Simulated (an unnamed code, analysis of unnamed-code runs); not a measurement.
# Charge state −1 of Sb_C in SiC (F-43m), part 2 of 2

Wanted: the geometry of Sb_C at charge −1 in SiC (F-43m), and the states that it brings. We take a cell of 54 host atoms with 1 C taken out and 1 Sb put in.

unnamed code; plane-wave PAW DFT, PBE; relaxation and single points of a defect supercell at fixed charge in a uniform background.

So far: Set-up; Relaxation, PBE.

### 3. Single point on the relaxed structure

Level of this step: plane-wave PAW DFT, PBE; single point of a charged defect supercell on the structure relaxed with PBE; PAW set soft_1 (unnamed code).

Defect states can disperse in a cell of this size, so the energy is taken again at a 2×2×2 shifted mesh, on the relaxed structure. This run also reports how far each state near the gap is spread, and the spin density at the nuclei.

The sampling is now a 2×2×2 shifted mesh.

Input file qm1_M2.point/input.yaml:

```yaml
crystal:
  checkpoint: "../qm1_M2.relax_smeared.run"
  host: checkpoint
total_charge: -1
basis:
  ecutwfc: 420
  xc_grid: 2
hamiltonian:
  xc: pbe
  pseudopotentials: { kind: paw, paw: { folder: soft_1 } }
kpoints:
  mp_grid: { grid: [2, 2, 2], shift: [0.5, 0.5, 0.5] }
magnetization:
  spin_polarized: true
  initial_magnetization: 2
  spin_locking: { lock_magnetization: hard }
scf:
  occupations: { method: fermi_dirac, width: 0.01 }
  max_iter: 100
output:
  forces: true
  eigenvalues: true
  charged_corrections:
    epsilon: 7.06
    static_epsilon: 10.43
    defect_position: [0.416667, 0.416667, 0.416667]
  eigenstates: { localisation: true }
  populations: true
  efg: {}
  band_densities: [{ bands: [v1, v1] }, { bands: [c1, c1] }]
  write_density: true
  write_potential: true
  volumetric_format: npy
checkpoint:
  read: "../qm1_M2.relax_smeared.run"
  write: "../qm1_M2.point.run"
  compress: false
  write_wavefunctions: false
  write_every: 100000
```

Launch:

```
> dft run input.yaml --threads 4 --pin off --max-ram 7536MiB --backend cpu --events-out ev --progress --plain --runs-dir out
```

Numbers of over 12 decimals in the logs are rounded to 6 here.

The program printed:

```text
[...]
crystal.checkpoint: the structure is that of <dir>, a `relax` run, at its step 8: its result, under pbe at a charge of -1 e; 54 atoms read, 0 with a starting moment; crystal.structure_sha256 for this input is
Sb: output.efg is read without spin–orbit coupling, which moves field gradients at and beside such atoms by some per cent and up to a factor of two; PAW files take it under magnetization.noncollinear and magnetization.spin_orbit
[...]
Crystal: 54 atoms, lattice volume = 566.950 Å³
Basis set: ecut = 420 eV, 11017 PW (Γ), exchange–correlation on 128×128×128 points (8 copies of the dense FFT grid, shifted against one another)
Bands: 169, of which v1, the nominal top of the filled ones, is band 114 counted from 1 (113 counted from 0)
Symmetry: 1 space group operations
[...]
k-points: 4 of 8 (time reversal used)
[...]
Starting moments: Σ|m| = 2 μB on 54 of 54 sites; this step starts from the density that it was given
[...]
iter 1 solved again at ethr=5.18e-4 eV; its pass at ethr=3.10e-3 eV (dr2=1.18e0 eV) is discarded
SCF iter   1: F=—  HF=-30167.078593 eV  |F-HF|=—  |Δ(HF+E_count)|=         —  Δρ=6.64e-3 (↑6.64e-3 ↓5.69e-3)  dr2=1.19e0  dr2_m=1.90e-2  M=2.000 μB ∫|m|=2.039 μB  β_m=0.30  ethr=5.18e-4  ⟨swp⟩=4.0  Hψ=8882  notcnv=0
[...]
spin=Collinear: Kerker preconditioning applied to the charge; magnetization (m = ρ↑ − ρ↓) channel mixes plain (no charge-response kernel on spin).
SCF iter   2: F=—  HF=-30166.915839 eV  |F-HF|=—  |Δ(HF+E_count)|=   1.63e-1  Δρ=4.50e-3 (↑4.50e-3 ↓3.61e-3)  dr2=5.63e-1  dr2_m=1.05e-2  M=2.000 μB ∫|m|=2.033 μB  β_m=0.58  ethr=5.18e-4  ⟨swp⟩=1.5  Hψ=1373  notcnv=0
[...]
SCF iter  10: F=-30166.808240 eV  HF=-30166.808240 eV  |F-HF|=3.70e-9  |Δ(HF+E_count)|=   3.08e-9  Δρ=2.99e-7 (↑2.94e-7 ↓2.99e-7)  dr2=4.93e-9  dr2_m=4.08e-11  M=2.000 μB ∫|m|=2.023 μB  ethr=1.46e-11  ⟨swp⟩=8.0  Hψ=6487  notcnv=0
SCF 1 converged in 10 iterations: F = -30166.808240 eV  dr2 = 4.93e-9
[...]
SCF converged after 10 iterations
Stability checked in part: among states of this total moment the steps that led to this state did not find it unstable. No probe was made; neither looks for a lower state of another moment (fixed_total_moment; see scf.lower_state_search)
Magnetization: 2.0000 μB (115.0000 up, 113.0000 down)
Absolute magnetization: 2.0244 μB (∫|ρ↑−ρ↓|, with the PAW one-centre terms)
[...]
Per-site moments (μB) at R_I (Å): [(0.00604182, 0.779888), (0.00603579, 0.779888), (0.0082544, 0.757003), [... 51 left out ...]
Free energy (F): -30166.808240 eV
[...]
Internal energy: -30166.804774 eV  (E = F + TS)
E sigma→0 (E₀):  -30166.806507 eV
Entropy (-TS):   -0.003466 eV (-0.064 meV/atom)
Fermi energy:    11.910435 (↑ 12.315014, ↓ 10.982641) eV
[...]
--- Forces (eV/Å), atoms counted from 1 ---
  atom   1  Si    -0.09569414    -0.09517948     0.11888803
  atom   2  C     -0.03399700    -0.03359857     0.13024738
  [... 13 atoms left out ...]
  atom  16  C     -0.17897566     0.19785778    -0.19697726
  [... 10 atoms left out ...]
  atom  27  Si     0.30160501     0.30113252     0.37249808
  atom  28  Sb     0.01239425     0.00978618    -0.16037536
  atom  29  Si    -0.34688955    -0.34559622     0.38535301
  [... 2 atoms left out ...]
  atom  32  C     -0.16858874     0.06745737    -0.09619084
  atom  33  Si     0.41732680    -0.42555404     0.37661818
  atom  34  C     -0.05468711     0.18865574    -0.09433105
  [... 5 atoms left out ...]
  atom  40  C      0.19743073    -0.17866679    -0.19521544
  [... 3 atoms left out ...]
  atom  44  C      0.06703374    -0.16932549    -0.09884833
  atom  45  Si    -0.42553663     0.41932466     0.38138870
  [... 9 atoms left out ...]
  max |Σ_I F_I| component: 1.08e-6 eV/Å
--- PAW observables at the nuclei: V_zz in 10²¹ V/m², potentials from the cell's mean, atoms counted from 1 ---
  [... 30 lines on atoms farther from the defect left out ...]
  atom  16  C  V_zz =    -1.057943   η = 0.5050   by run symmetry: allowed
            electrostatic potential = -419.145355 V   contact ρ = 867.946180 e/Å³   contact ρ_s (e/Å³): all electrons +0.200187, valence +0.194553
  [... 20 lines on atoms farther from the defect left out ...]
  atom  27  Si V_zz =    +0.838055   η = 0.5311   by run symmetry: allowed
[...]
atom  28  Sb V_zz =    -3.037216   η = 0.1399   by run symmetry: allowed
[...]
atom  29  Si V_zz =    +0.741392   η = 0.5153   by run symmetry: allowed
[...]
atom  32  C  V_zz =    -0.991199   η = 0.5164   by run symmetry: allowed
[...]
atom  33  Si V_zz =    +0.729849   η = 0.7551   by run symmetry: allowed
[...]
atom  34  C  V_zz =    -0.899285   η = 0.5953   by run symmetry: allowed
[...]
atom  40  C  V_zz =    -1.057003   η = 0.5071   by run symmetry: allowed
[...]
atom  44  C  V_zz =    -0.990989   η = 0.5161   by run symmetry: allowed
[...]
atom  45  Si V_zz =    +0.724099   η = 0.7514   by run symmetry: allowed
[...]
--- Charged-cell corrections in eV (Makov–Payne, q = -1.000 e, ε = 7.060 of the electrons, 10.430 with the ions) ---
[...]
E_corr1          = +0.355884  (monopole, q²α_M/2εL)
  F Makov-Payne    = n/a  (the rows are of the electrons' constant alone; dft place-levels tells what screens the charge)
[...]
--- Band table (eV; the first three rows and the last of 8) ---
[...]
[... further k-points left out ...]
--- Löwdin populations: 54 sites ---
  site symbol       q [e]    m [muB]
     0     Si      3.0311     0.0337
     1      C      4.9341     0.0148
  [... 13 atoms left out ...]
    15      C      4.9451     0.0129
  [... 10 atoms left out ...]
    26     Si      3.2736     0.1017
    27     Sb     14.6732     0.0774
    28     Si      3.2756     0.0961
  [... 2 atoms left out ...]
    31      C      4.9411     0.0161
    32     Si      3.2621     0.0351
    33      C      4.9393     0.0160
  [... 5 atoms left out ...]
    39      C      4.9451     0.0129
  [... 3 atoms left out ...]
    43      C      4.9411     0.0160
    44     Si      3.2622     0.0350
  [... 9 atoms left out ...]
  spilling = 0.010582 (of n_electrons = 228.000000)
--- Band densities, each state counted as filled ---
  window                                       electrons  max residual (eV)  cut levels
  bands: [v1, v1]                    1.000000 + 1.000000             3.7e-4           0
  bands: [c1, c1]                    1.000000 + 1.000000             4.3e-4           0
```

Elapsed: 78 s, on 4 threads of Arm Neoverse V1, shared host; peak memory 2.2 GiB.

Under PBE at a 2×2×2 shifted mesh the largest force component on this structure is 0.71 eV/Å, so it isn't at rest in these settings.

From eigenstates.tsv, first k-point; energies on the run's zero. The participation number counts the atoms that a state is spread over, of 54; bands count from 0.

| spin | band | energy (eV) | occupation | participation | largest share on | share |
| --- | --- | --- | --- | --- | --- | --- |
| down | 107 | 9.068 | 1.00 | 35.9 | C30 | 0.05 |
| down | 108 | 9.406 | 1.00 | 31.2 | C14 | 0.05 |
| down | 109 | 9.431 | 1.00 | 30.7 | C6 | 0.05 |
| down | 110 | 9.931 | 1.00 | 11.2 | Sb28 | 0.21 |
| down | 111 | 10.362 | 1.00 | 12.1 | Sb28 | 0.19 |
| down | 112 | 10.467 | 1.00 | 11.3 | Sb28 | 0.20 |
| down | 113 | 11.743 | 0.00 | 37.1 | Si27 | 0.08 |
| down | 114 | 12.080 | 0.00 | 44.1 | Si29 | 0.05 |
| down | 115 | 12.270 | 0.00 | 47.8 | Si3 | 0.04 |
| down | 116 | 12.735 | 0.00 | 45.3 | Si27 | 0.04 |
| down | 117 | 12.881 | 0.00 | 47.4 | Si29 | 0.04 |
| up | 110 | 9.867 | 1.00 | 11.6 | Sb28 | 0.20 |
| up | 111 | 10.332 | 1.00 | 12.2 | Sb28 | 0.19 |
| up | 112 | 10.404 | 1.00 | 12.0 | Sb28 | 0.18 |
| up | 113 | 11.371 | 1.00 | 33.4 | Si27 | 0.08 |
| up | 114 | 11.795 | 1.00 | 38.3 | Si29 | 0.06 |
| up | 115 | 12.106 | 1.00 | 47.2 | Si3 | 0.04 |
| up | 116 | 12.515 | 0.00 | 45.3 | Si27 | 0.05 |
| up | 117 | 12.717 | 0.00 | 48.4 | Si5 | 0.04 |
| up | 118 | 12.858 | 0.00 | 48.1 | Si47 | 0.03 |
| up | 119 | 12.943 | 0.00 | 47.1 | Si45 | 0.04 |
| up | 120 | 13.196 | 0.00 | 43.0 | Si1 | 0.04 |

Löwdin populations of the atoms near the centre, and their excess over far atoms of the same element, which can also hold differences between inequivalent host sites (the log counts sites from 0):

| atom | distance from the centre (Å) | electrons | excess |
| --- | --- | --- | --- |
| Sb28 | 0.12 | 14.673 | - |
| Si33 | 2.22 | 3.262 | 0.240 |
| Si45 | 2.23 | 3.262 | 0.240 |
| Si27 | 2.40 | 3.274 | 0.252 |
| Si29 | 2.40 | 3.276 | 0.254 |
| C16 | 3.15 | 4.945 | 0.012 |
| C32 | 3.16 | 4.941 | 0.008 |
| C34 | 3.16 | 4.939 | 0.006 |

The atoms' spheres hold 0.44 of the 2 μB, none over 0.03 μB.

Contact couplings A = (2/3) μ0 ge μB gN μN ρs / (2S h), for each element's most abundant magnetic isotope:

| atom | isotope | distance from the centre (Å) | contact spin density (e/Å³) | A (MHz) |
| --- | --- | --- | --- | --- |
| Sb28 | 121Sb | 0.12 | 4.51 | 360.0 |
| C24 | 13C | 3.18 | 0.346 | 28.8 |
| C12 | 13C | 3.17 | 0.345 | 28.8 |
| C22 | 13C | 3.18 | 0.332 | 27.7 |
| C10 | 13C | 3.17 | 0.332 | 27.6 |
| C30 | 13C | 3.17 | 0.328 | 27.3 |
| C26 | 13C | 3.17 | 0.304 | 25.3 |
| Si27 | 29Si | 2.40 | 0.339 | -22.3 |
| Si29 | 29Si | 2.40 | 0.313 | -20.6 |
| C38 | 13C | 4.38 | 0.235 | 19.6 |

Spin density in the ac plane at fractional y = 0.417, through the centre, with atoms of C and Sb within 0.45 Å of it.

Ten even steps from '_' (-0.11 × 1e-2 e/Å³) to '@' (2.90 × 1e-2 e/Å³), each cell a mean:
```
--::..____..::::::..________..::--::..__________..::
......______........__________......______________..
________......____..________________________________
__..______....____....______________________________
__::==::________..--==::..______________..__________
..::**%%--______..++##--..______________..__________
....--%%**::......--##==____......______..______....
::____::==::........--::____..::::..____________..::
--..____....__________..____..::--::____________::--
::::..__________....__________..::::..________....::
....__________..::::::..______......____________....
____________..::::::::::....________________________
..__....______::::..........________________________
..::==**::____..::..____....________........________
..--##@@**::____::::..______________......::..______
....--====::..__..::::....______............____....
::..________..........::....__........________....::
--..__________......__......____......__________..--
--::..........__......____________..____________..::
::::..__......__..----..____________..______________
__::--__________..++%%--..__________..::..__________
....----..________==##==____________....::..______..
::----==--::..____::==::____......______....____..::
--::::..::::::::......::......::::..______..____..--
```
Columns run along a (9.3 Å), rows up along c (9.3 Å). Atoms in or near the plane, at fractional coordinates: C at (0.08, 0.08), C at (0.07, 0.42), C at (0.07, 0.76), C at (0.42, 0.07), Sb at (0.41, 0.43), C at (0.42, 0.76), C at (0.76, 0.08), C at (0.76, 0.42), C at (0.75, 0.75).

Electrostatic potential energy in the ac plane at fractional y = 0.417, through the centre, with atoms of C and Sb within 0.45 Å of it. With pseudopotentials it is smooth inside the atoms' cores, unlike the true potential.

Ten even steps from '0' (-44 eV) to '9' (13 eV), each cell a mean:
```
47899974468999863468999853
56899987568999986468999985
78899999888999998778999998
77899999877899999878999999
41379999841379999732699998
50038878850038999720169998
74127866774127877861048877
67668876788768854577568744
47999998789999863468999853
57899999889999986568999975
78999998778999998778999998
77899997434689999878999999
42489997322358999842599998
50038998422236999830059999
73027998732224888862038877
67667888874335887777568755
47899876788667887567899853
56899876689999998657899975
78899988789999999877899998
87899999888999999988999999
62379999853699999843699999
60028999840058999830069999
84016877871027877861038877
68657864577447854677458755
```
Columns run along a (9.3 Å; values clipped at the 3rd and 97th percentile), rows up along c (9.3 Å). Atoms in or near the plane, at fractional coordinates: C at (0.08, 0.08), C at (0.07, 0.42), C at (0.07, 0.76), C at (0.42, 0.07), Sb at (0.41, 0.43), C at (0.42, 0.76), C at (0.76, 0.08), C at (0.76, 0.42), C at (0.75, 0.75).

Valence density in the ac plane at fractional y = 0.417, through the centre, with atoms of C and Sb within 0.45 Å of it. It is the smooth field of the valence electrons, not physical close to the nuclei.

Ten steps, logarithmic in the rise over the least value, from '0' (0 e/Å³) to '9' (13 e/Å³), each cell a mean:
```
22222222223333221222333221
22111112222111122222111122
33210012333200012332100013
44321012344320002344210013
55542112355532012455421013
45554222345553212455543123
45554322345554322345554222
34443322233444322234444322
22222222222222221222322221
22110112222101112222111122
33200012333200012332100012
44320013465420002344210013
55531013689742102355431013
55553112589973212355543223
45554222368974322345554323
34444322235664322234444322
22333222223333222223333221
22211122222111122222211122
33210012222100012232100012
44320012343210001344310012
45542112345431002355431012
45554212355543212355543112
45554322345554322345554322
34444322234554322234444322
```
Columns run along a (9.3 Å), rows up along c (9.3 Å). Atoms in or near the plane, at fractional coordinates: C at (0.08, 0.08), C at (0.07, 0.42), C at (0.07, 0.76), C at (0.42, 0.07), Sb at (0.41, 0.43), C at (0.42, 0.76), C at (0.76, 0.08), C at (0.76, 0.42), C at (0.75, 0.75).

From the caveats of place-levels on the PBE run of this state at a 2×2×2 shifted mesh, each cut to its opening words:

- charge −1 (2 μB): it parts from the run at its places by a charge that spreads by about 2.5 Å along one vector (1.3 Å or more is wide), by its potential at epsilon 7.06, taken [...]
- charge −1 (2 μB): its alignment with the host at atomic sites is doubtful: the mean over the far sites moves by +0.1179 eV from their farther parts to their nearer, more than [...]
- charge −1 (2 μB): the host's ions (past the first shell or, of a walk that freed a part, those that it held) aren't shown at rest: they stand up to 0.088 Å off their sites, 3.98 [...]
- charge −1 (2 μB): its moments are held at its close (magnetization.spin_locking), by a field of 0.405 eV a Bohr magneton, and its energy and levels are of the state that this [...]

### 4. What came out

```json
{"charge": "−1", "total moment": "2.00 μB, locked in the input", "energy over the lowest state of this charge, uncorrected": "0.41 eV", "energy gained in the first finished relaxation of this state as set up": "16.69 eV, from the randomly displaced start", "largest displacement from the ideal sites": "0.51 Å", "neighbours of Sb28": "Si 2.30, Si 2.30, Si 2.34, Si 2.34, C 3.09, C 3.09, C 3.09, C 3.09 Å", "move of Sb28 off its site": "0.12 Å", "states at the filling edge": "filled in part"}
```

At charge −1 the cell relaxes by 16.69 eV from its start (a figure that depends in part on that start) in its first finished relaxation; after the last one (PBE) atoms stand up to 0.51 Å from the ideal sites. place-levels (PBE) holds charge −1 at 0 μB (lowest) and 2 μB (0.41 eV over the lowest). Another run of this charge, with another spin or start, lies 0.41 eV lower under PBE at a 2×2×2 shifted mesh, so this is not the ground state. The energy fell by 16.686 eV from the randomly displaced start; against the sites as typed, Si29 ends farthest off, by 0.51 Å, once the mean shift is taken out. Under PBE at a 2×2×2 shifted mesh, some levels at the filling edge are filled in part, under a smearing of 0.01 eV. Under PBE the spin or a carrier reads as spread out; as far as it is, those hyperfine couplings shrink as the cell grows and aren't those of a centre alone. Limits: PBE makes the gap too small and tends to spread out bound carriers; spin–orbit coupling, which can matter with heavy atoms, is left out; force components of up to 0.71 eV/Å remain in a run at the final settings.

[Logs are printed without paths, hosts, clocks, repeated set-up lines and the standing remarks that a program may print on its own settings, such as how far it seeks lower states.]

[Hosts, paths, dates, database ids (printed as entryN), source tags and the programs' standing remarks are cut or masked in the printed files.]

[A defect's name tells the site on which it was built; relaxed atoms can leave that site.]

[For some hosts the program warned that the k-mesh of the response run may be too coarse for force constants and the static dielectric constant; such warnings are not shown here.]
